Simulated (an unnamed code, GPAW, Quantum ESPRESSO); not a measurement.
# The valence band of ZrB2 as photoemission sees it, part 5 of 9

Wanted: projected DOS of ZrB2, weighted into photoemission and X-ray emission spectra, at several levels of theory.

What experiments report for this system:
- Band energy, hole-like band below the Fermi level, seen at M in the kz~0 plane; assigned by the authors to kz-broadened projection of the bulk band along H-L-H (at L): 2.5 eV (ARPES; Fe-flux-grown single crystal cleaved in situ along (001); 20 K; Seen at M in the kz~0 plane but assigned to kz-broadened projection of the H-L-H bulk band; compare with calculation at L, not M.). “Experimental observation of bulk nodal lines and electronic surface states in ZrB2”, 2018, arxiv:1805.00827.

unnamed code, Quantum ESPRESSO 7.5 and GPAW 26.7.0; DFT, PBE, plane-wave PAW, default files, scalar-relativistic (the session's first sound run).

So far. Step 2 (Self-consistent run, DOS and bands): The DOS rests on a finite mesh, so a small value at the Fermi level is uncertain. At the Fermi level the DOS is 0.27 states/eV a cell, and on the broadened curves Zr 4d holds 73 % of the total there. Step 5 (The same cell in Quantum ESPRESSO): The run ends at a pressure of 0.57 GPa.

### Step 7. Projected DOS and spectra

Level of this step: DFT, PBE, plane waves, ultrasoft GBRV pseudopotentials, scalar-relativistic (Quantum ESPRESSO).

projwfc.x splits the states by atom and shell, which the spectra need, since each shell has its own cross section.

projwfc.in

```
&projwfc
  prefix = 'pes'
  outdir = './tmp'
  filpdos = 'pes'
  ngauss = 0
  degauss = 0.00735
  DeltaE = 0.05
  Emin = -12.06
  Emax = 27.94
/
```

Command:

```console
> OMP_NUM_THREADS=1 mpirun -n 4 projwfc.x -nk 4 -in projwfc.in > projwfc.out
```

What it wrote:

```text
[banner, memory and clock lines left out]
Program PROJWFC v.7.5 starts

          URL

     ./tmp/pes.save/

     IMPORTANT: XC functional enforced from input :
     Exchange-correlation= PBE
                           (   1   4   3   4   0   0   0)
     Any further DFT definition will be discarded
     Please, verify this is what you really want

     G-vector sticks info

     Check: negative core charge=   -0.000001

     negative rho (up, down):  6.239E-02 0.000E+00

     Gaussian broadening (read from input): ngauss,degauss=   0    0.007350

     Calling projwave ....

  Problem Sizes
  natomwfc =           21
  nbnd     =           19
  nkstot   =          333
  npwx     =          909
  nkb      =           34

     Atomic states used for projection
     (read from pseudopotential files):

     state #   1: atom   1 (Zr ), wfc  1 (l=0 m= 1)
     state #   2: atom   1 (Zr ), wfc  2 (l=1 m= 1)
     state #   3: atom   1 (Zr ), wfc  2 (l=1 m= 2)
     state #   4: atom   1 (Zr ), wfc  2 (l=1 m= 3)
     state #   5: atom   1 (Zr ), wfc  3 (l=2 m= 1)
     state #   6: atom   1 (Zr ), wfc  3 (l=2 m= 2)
     state #   7: atom   1 (Zr ), wfc  3 (l=2 m= 3)
     state #   8: atom   1 (Zr ), wfc  3 (l=2 m= 4)
     state #   9: atom   1 (Zr ), wfc  3 (l=2 m= 5)
     state #  10: atom   1 (Zr ), wfc  4 (l=0 m= 1)
     state #  11: atom   1 (Zr ), wfc  5 (l=1 m= 1)
     state #  12: atom   1 (Zr ), wfc  5 (l=1 m= 2)
     state #  13: atom   1 (Zr ), wfc  5 (l=1 m= 3)
     state #  14: atom   2 (B  ), wfc  1 (l=0 m= 1)
     state #  15: atom   2 (B  ), wfc  2 (l=1 m= 1)
     state #  16: atom   2 (B  ), wfc  2 (l=1 m= 2)
     state #  17: atom   2 (B  ), wfc  2 (l=1 m= 3)
     state #  18: atom   3 (B  ), wfc  1 (l=0 m= 1)
     state #  19: atom   3 (B  ), wfc  2 (l=1 m= 1)
     state #  20: atom   3 (B  ), wfc  2 (l=1 m= 2)
     state #  21: atom   3 (B  ), wfc  2 (l=1 m= 3)

 k =   0.0000000000  0.0000000000  0.0000000000
==== e(   1) =   -32.74929 eV ====
     psi = 0.930*[#   1]+0.048*[#  10]+0.010*[#  14]+0.010*[#  18]+0.002*[#   5]

    |psi|^2 = 1.000
==== e(   2) =   -10.93637 eV ====
     psi = 0.923*[#   2]+0.029*[#  15]+0.029*[#  19]+0.019*[#  11]
    |psi|^2 = 1.000
==== e(   3) =   -10.38467 eV ====
     psi = 0.476*[#   3]+0.476*[#   4]+0.020*[#  12]+0.020*[#  13]+0.002*[#  16]
          +0.002*[#  17]+0.002*[#  20]+0.002*[#  21]
    |psi|^2 = 1.000
==== e(   4) =   -10.38467 eV ====
     psi = 0.476*[#   3]+0.476*[#   4]+0.020*[#  12]+0.020*[#  13]+0.002*[#  16]
          +0.002*[#  17]+0.002*[#  20]+0.002*[#  21]
    |psi|^2 = 1.000
==== e(   5) =     3.17211 eV ====
     psi = 0.434*[#  10]+0.241*[#  14]+0.241*[#  18]+0.060*[#   1]+0.024*[#   5]

    |psi|^2 = 0.999
==== e(   6) =    13.26205 eV ====
     psi = 0.188*[#   8]+0.188*[#   9]+0.156*[#  16]+0.156*[#  17]+0.156*[#  20]
          +0.156*[#  21]
    |psi|^2 = 0.999
==== e(   7) =    13.26205 eV ====
     psi = 0.188*[#   8]+0.188*[#   9]+0.156*[#  16]+0.156*[#  17]+0.156*[#  20]
          +0.156*[#  21]
    |psi|^2 = 0.999
==== e(   8) =    13.31460 eV ====
     psi = 0.868*[#   5]+0.099*[#  10]+0.010*[#   1]+0.008*[#  14]+0.008*[#  18]

    |psi|^2 = 0.993
==== e(   9) =    13.54424 eV ====
     psi = 0.442*[#  15]+0.442*[#  19]+0.076*[#  11]+0.038*[#   2]
    |psi|^2 = 0.997
==== e(  10) =    19.29407 eV ====
     psi = 0.498*[#   6]+0.498*[#   7]
    |psi|^2 = 0.995
==== e(  11) =    19.29407 eV ====
     psi = 0.498*[#   6]+0.498*[#   7]
    |psi|^2 = 0.995
==== e(  12) =    20.06677 eV ====
     psi = 0.312*[#   8]+0.312*[#   9]+0.093*[#  16]+0.093*[#  17]+0.093*[#  20]
          +0.093*[#  21]
    |psi|^2 = 0.996
==== e(  13) =    20.06677 eV ====
     psi = 0.312*[#   8]+0.312*[#   9]+0.093*[#  16]+0.093*[#  17]+0.093*[#  20]
          +0.093*[#  21]
    |psi|^2 = 0.996
==== e(  14) =    20.76475 eV ====
     psi = 0.422*[#  14]+0.422*[#  18]
    |psi|^2 = 0.845
==== e(  15) =    21.03968 eV ====
     psi = 0.208*[#  16]+0.208*[#  17]+0.208*[#  20]+0.208*[#  21]+0.052*[#  12]
          +0.052*[#  13]
    |psi|^2 = 0.935
==== e(  16) =    21.03968 eV ====
     psi = 0.208*[#  16]+0.208*[#  17]+0.208*[#  20]+0.208*[#  21]+0.052*[#  12]
          +0.052*[#  13]
    |psi|^2 = 0.935
[...]
psi = 0.493*[#  15]+0.493*[#  19]
[...]
psi = 0.411*[#  10]+0.237*[#  14]+0.237*[#  18]+0.101*[#   5]
[...]
k =   0.0000000000  0.0000000000  0.0560784036
[...]
psi = 0.911*[#   1]+0.036*[#  10]+0.026*[#  11]+0.008*[#  14]+0.008*[#  18]
          +0.003*[#  15]+0.003*[#  19]+0.003*[#   5]
[...]
psi = 0.926*[#   2]+0.027*[#  15]+0.027*[#  19]+0.013*[#  11]+0.004*[#  10]
          +0.002*[#  14]+0.002*[#  18]
[...]
psi = 0.475*[#   3]+0.475*[#   4]+0.020*[#  12]+0.020*[#  13]+0.002*[#  16]
          +0.002*[#  17]+0.002*[#  20]+0.002*[#  21]
[...]
psi = 0.475*[#   3]+0.475*[#   4]+0.020*[#  12]+0.020*[#  13]+0.002*[#  16]
          +0.002*[#  17]+0.002*[#  20]+0.002*[#  21]
[...]
psi = 0.407*[#  10]+0.236*[#  14]+0.236*[#  18]+0.060*[#   1]+0.030*[#  11]
          +0.023*[#   5]+0.002*[#   2]+0.002*[#  15]+0.002*[#  19]
[...]
+0.021*[#   2]+0.010*[#   1]+0.010*[#  14]+0.010*[#  18]
[...]
+0.157*[#  21]
[...]
+0.157*[#  21]
[...]
+0.017*[#   2]+0.002*[#   1]
[...]
+0.029*[#  21]+0.007*[#  12]+0.007*[#  13]
[...]
+0.029*[#  21]+0.007*[#  12]+0.007*[#  13]
[...]
+0.092*[#  21]
[...]
+0.092*[#  21]
[...]
psi = 0.409*[#  14]+0.409*[#  18]+0.014*[#  15]+0.014*[#  19]
[...]
+0.068*[#   7]+0.043*[#  12]+0.043*[#  13]
[...]
+0.068*[#   7]+0.043*[#  12]+0.043*[#  13]
[...]
psi = 0.476*[#  15]+0.476*[#  19]+0.017*[#  14]+0.017*[#  18]
[...]
+0.002*[#  15]+0.002*[#  19]
[...]
k =   0.0000000000  0.0000000000  0.1121568072
[...]
+0.005*[#  14]+0.005*[#  18]+0.004*[#   5]
[...]
+0.006*[#  18]+0.002*[#  11]+0.001*[#   5]
[...]
+0.002*[#  17]+0.002*[#  20]+0.002*[#  21]
[...]
+0.002*[#  17]+0.002*[#  20]+0.002*[#  21]
[...]
+0.019*[#   5]+0.010*[#   2]+0.006*[#  15]+0.006*[#  19]
[...]
+0.007*[#  12]+0.007*[#  13]
[...]
psi = 0.497*[#   6]+0.497*[#   7]
[...]
+0.109*[#  21]+0.012*[#  14]+0.012*[#  18]+0.007*[#  12]+0.007*[#  13]
[...]
+0.008*[#  17]+0.008*[#  20]+0.008*[#  21]+0.001*[#  12]+0.001*[#  13]

[...]
+0.052*[#   9]+0.030*[#  12]+0.030*[#  13]+0.028*[#  14]+0.028*[#  18]
[...]
psi = 0.487*[#  15]+0.487*[#  19]
[...]
+0.014*[#  13]+0.010*[#  16]+0.010*[#  17]+0.010*[#  20]+0.010*[#  21]

[...]
k =   0.0000000000  0.0641500299  0.0560784036
[...]
+0.007*[#  14]+0.007*[#  18]+0.003*[#  15]+0.003*[#  19]+0.002*[#   5]
[...]
+0.002*[#  14]+0.002*[#  18]
[...]
+0.024*[#   5]+0.016*[#  12]+0.016*[#  13]+0.003*[#  16]+0.003*[#  17]
          +0.003*[#  20]+0.003*[#  21]+0.002*[#   2]+0.002*[#  15]+0.002*[#  19]

[...]
+0.022*[#   2]+0.010*[#   1]+0.009*[#  14]+0.009*[#  18]+0.005*[#   6]
[...]
+0.153*[#  21]+0.010*[#  14]+0.010*[#  18]+0.002*[#  12]+0.002*[#  13]
[...]
+0.014*[#   2]+0.010*[#   6]+0.010*[#   7]+0.004*[#  12]+0.004*[#  13]
[...]
+0.037*[#  17]+0.037*[#  20]+0.037*[#  21]+0.006*[#  12]+0.006*[#  13]

[...]
+0.048*[#  17]+0.048*[#  20]+0.048*[#  21]+0.011*[#  15]+0.011*[#  19]
          +0.006*[#  12]+0.006*[#  13]+0.003*[#  11]+0.003*[#  14]+0.003*[#  18]
          +0.002*[#   5]+0.002*[#  10]
[...]
+0.005*[#  15]+0.005*[#  19]
[...]
k =   0.0000000000  0.0641500299  0.1121568072
[...]
+0.001*[#   8]+0.001*[#   9]
[...]
+0.002*[#  14]+0.002*[#  18]
[...]
+0.003*[#  14]+0.003*[#  18]
[...]
+0.002*[#   6]+0.002*[#   7]
[...]
k =   0.0000000000  0.0641500299  0.1682352109
[...]
+0.010*[#  18]+0.002*[#   5]
[...]
k =   0.0000000000  0.0641500299  0.2243136145
[...]
k =   0.0000000000  0.0641500299  0.2803920181
[...]
k =   0.0000000000  0.0641500299  0.3364704217
[...]
psi = 0.493*[#   8]+0.493*[#   9]+0.002*[#  12]+0.002*[#  13]
[...]
psi = 0.860*[#   5]+0.068*[#  15]+0.068*[#  19]
[...]
psi = 0.422*[#  15]+0.422*[#  19]+0.025*[#   8]+0.025*[#   9]
[...]
psi = 0.928*[#   2]+0.026*[#  15]+0.026*[#  19]+0.020*[#  11]
[...]
psi = 0.496*[#   6]+0.496*[#   7]
[...]
psi = 0.469*[#  15]+0.469*[#  19]+0.010*[#   6]+0.010*[#   7]
[...]
psi = 0.002*[#   6]+0.002*[#   7]
[...]
psi = 0.002*[#  12]+0.002*[#  13]+0.002*[#   6]+0.002*[#   7]
[...]
k =   0.0000000000  0.1283000598  0.1682352109
[...]
k =   0.0000000000  0.1283000598  0.2243136145
[...]
k =   0.0000000000  0.1283000598  0.2803920181
[...]
psi = 0.475*[#   3]+0.475*[#   4]+0.022*[#  12]+0.022*[#  13]
[...]
k =   0.0000000000  0.1283000598  0.3364704217
[...]
==== e
[... cut ...]
[...]
k =   0.2777777778  0.4811252243  0.3925488254
[...]
k =   0.2777777778  0.4811252243 -0.4486272290
[...]
+0.002*[#  13]
[...]
+0.004*[#   9]
[...]
+0.007*[#  11]+0.001*[#  14]+0.001*[#  18]
[...]
+0.010*[#  13]+0.007*[#   8]+0.007*[#   9]
[...]
+0.108*[#  17]+0.108*[#  20]+0.108*[#  21]
[...]
+0.047*[#   2]+0.015*[#   6]+0.015*[#   7]
[...]
+0.005*[#   1]
[...]
+0.034*[#  13]+0.012*[#   3]+0.012*[#   4]
[...]
+0.013*[#  10]
[...]
+0.006*[#  17]+0.006*[#  20]+0.006*[#  21]
[...]
+0.019*[#  13]
[...]
+0.094*[#  20]+0.094*[#  21]+0.001*[#   2]
[...]
+0.117*[#  18]+0.075*[#   6]+0.075*[#   7]
[...]
k =   0.2777777778  0.5452752542  0.0000000000
[...]
psi = 0.983*[#   2]+0.016*[#  11]
[...]
psi = 0.266*[#   6]+0.266*[#   7]+0.233*[#  15]+0.233*[#  19]
[...]
psi = 0.275*[#   6]+0.275*[#   7]+0.223*[#  15]+0.223*[#  19]
[...]
+0.003*[#  18]+0.001*[#  10]
[...]
+0.007*[#  18]
[...]
+0.005*[#  18]+0.004*[#  10]
[...]
+0.019*[#   8]+0.019*[#   9]+0.002*[#   3]+0.002*[#   4]
[...]
+0.007*[#   7]
[...]
k =   0.2777777778  0.5452752542  0.0560784036
[...]
+0.013*[#  21]+0.004*[#   5]+0.002*[#  12]+0.002*[#  13]
[...]
+0.002*[#  12]+0.002*[#  13]
[...]
+0.001*[#  12]+0.001*[#  13]
[...]
psi = 0.980*[#   2]+0.016*[#  11]
[...]
+0.008*[#   6]+0.008*[#   7]
[...]
+0.006*[#  10]+0.005*[#   1]
[...]
+0.003*[#   6]+0.003*[#   7]+0.002*[#  11]+0.001*[#   2]
[...]
+0.027*[#   9]+0.005*[#  12]+0.005*[#  13]+0.002*[#   5]
    |psi|^2 = 0.996
==== e(  10) =    17.02208 eV ====
     psi = 0.282*[#   8]+0.282*[#   9]+0.111*[#   5]+0.055*[#  16]+0.055*[#  17]
[...]
+0.001*[#  10]
    |psi|^2 = 0.986
==== e(  11) =    17.81940 eV ====
     psi = 0.319*[#   8]+0.319*[#   9]+0.066*[#   5]+0.044*[#  16]+0.044*[#  17]
[...]
|psi|^2 = 0.984
==== e(  12) =    19.53833 eV ====
     psi = 0.618*[#   5]+0.083*[#   8]+0.083*[#   9]+0.039*[#  16]+0.039*[#  17]
[...]
+0.005*[#  18]+0.003*[#  10]+0.002*[#   6]+0.002*[#   7]
    |psi|^2 = 0.971
==== e(  13) =    23.61514 eV ====
     psi = 0.242*[#  15]+0.242*[#  19]+0.210*[#   6]+0.210*[#   7]+0.019*[#  11]
          +0.018*[#  14]+0.018*[#  18]+0.007*[#  10]+0.001*[#  16]+0.001*[#  17]
          +0.001*[#  20]+0.001*[#  21]
    |psi|^2 = 0.974
==== e(  14) =    24.55974 eV ====
     psi = 0.239*[#  15]+0.239*[#  19]+0.218*[#   6]+0.218*[#   7]+0.016*[#  14]
          +0.016*[#  18]+0.012*[#  11]+0.006*[#  10]+0.004*[#   8]+0.004*[#   9]
          +0.003*[#  12]+0.003*[#  13]
    |psi|^2 = 0.981
==== e(  15) =    26.61593 eV ====
     psi = 0.207*[#  14]+0.207*[#  18]+0.158*[#  10]+0.056*[#  16]+0.056*[#  17]
          +0.056*[#  20]+0.056*[#  21]+0.027*[#   8]+0.027*[#   9]+0.025*[#  12]
          +0.025*[#  13]+0.015*[#  15]+0.015*[#  19]+0.009*[#   6]+0.009*[#   7]
          +0.006*[#   1]+0.003*[#   5]+0.001*[#   3]+0.001*[#   4]
    |psi|^2 = 0.959
==== e(  16) =    26.94162 eV ====
     psi = 0.317*[#  12]+0.317*[#  13]+0.085*[#   8]+0.085*[#   9]+0.020*[#  16]
          +0.020*[#  17]+0.020*[#  20]+0.020*[#  21]+0.010*[#  14]+0.010*[#  18]
          +0.003*[#  15]+0.003*[#  19]+0.003*[#  10]+0.003*[#  11]+0.002*[#   1]
          +0.001*[#   3]+0.001*[#   4]+0.001*[#   6]+0.001*[#   7]
    |psi|^2 = 0.923
==== e(  17) =    27.58054 eV ====
     psi = 0.279*[#  10]+0.143*[#  14]+0.143*[#  18]+0.058*[#  16]+0.058*[#  17]
          +0.058*[#  20]+0.058*[#  21]+0.020*[#   8]+0.020*[#   9]+0.019*[#  11]
          +0.019*[#  12]+0.019*[#  13]+0.015*[#   1]+0.011*[#  15]+0.011*[#  19]
          +0.007*[#   6]+0.007*[#   7]+0.001*[#   3]+0.001*[#   4]
```

This step gave:

```
share of occupied states in no projected shell : 0.0012 of the occupied states in the window
DOS at the Fermi level                         : 0.2621 states/eV/cell
```

Simulated valence spectra by photon energy, shown to 13 eV, since a deeper line would dwarf them at some energies; the 100 % can be that line's tail at the edge; this run's widths, added to any smearing of the DOS itself: Gaussian 0.35 eV, Lorentzian 0.2 eV. Intensity against binding energy, zero at the Fermi level; values in % of the maximum within 13 eV:

```
binding energy (eV)  21.2 eV  150 eV  1486.7 eV  5414.7 eV
                 -1     1.05    1.26       1.55       1.36
                  0     9.15    10.5       13.6       8.13
                  1     32.1    36.3       46.9       27.0
                  2     69.0    75.0       91.5       54.6
                  3     82.9    82.0       82.8       56.9
                  4     64.2    70.0       65.5       72.7
                  5     46.4    55.5       46.7       79.1
                  6     26.5    43.8       33.7       66.2
                  7     23.4    48.6       26.9       38.2
                  8     20.4    49.2       26.5       39.4
                  9     15.5    45.1       24.8       40.0
                 10     28.9    94.0       53.5       85.4
                 11     9.48    52.6       35.1       95.6
                 12        -    24.3       19.5       64.3
```

Spectra as before, but with a recipe of its own (widths, and in some runs the light), which changes peak heights and what is resolved: Gaussian 0.35 eV, Lorentzian 0.2 eV plus 0 times the binding energy, linear light, analyser at 0°, Fermi edge at 300 K; some photon energies differ too.

(Part 5 of 9 ends here.)

[Logs are printed without paths, hosts, clocks, repeated set-up lines and the standing remarks that a program may print on its own settings, such as how far it seeks lower states.]

[Hosts, paths, dates, database ids (printed as entryN), source tags and the programs' standing remarks are cut or masked in the printed files.]

[Maps of the electrostatic potential energy from the unnamed code leave out the sawtooth potential of an applied field or a dipole correction, so their vacuum need not be flat; work functions include it.]

[Peak lists hold at most the 14 tallest peaks of each spectrum; further lines can be left out.]
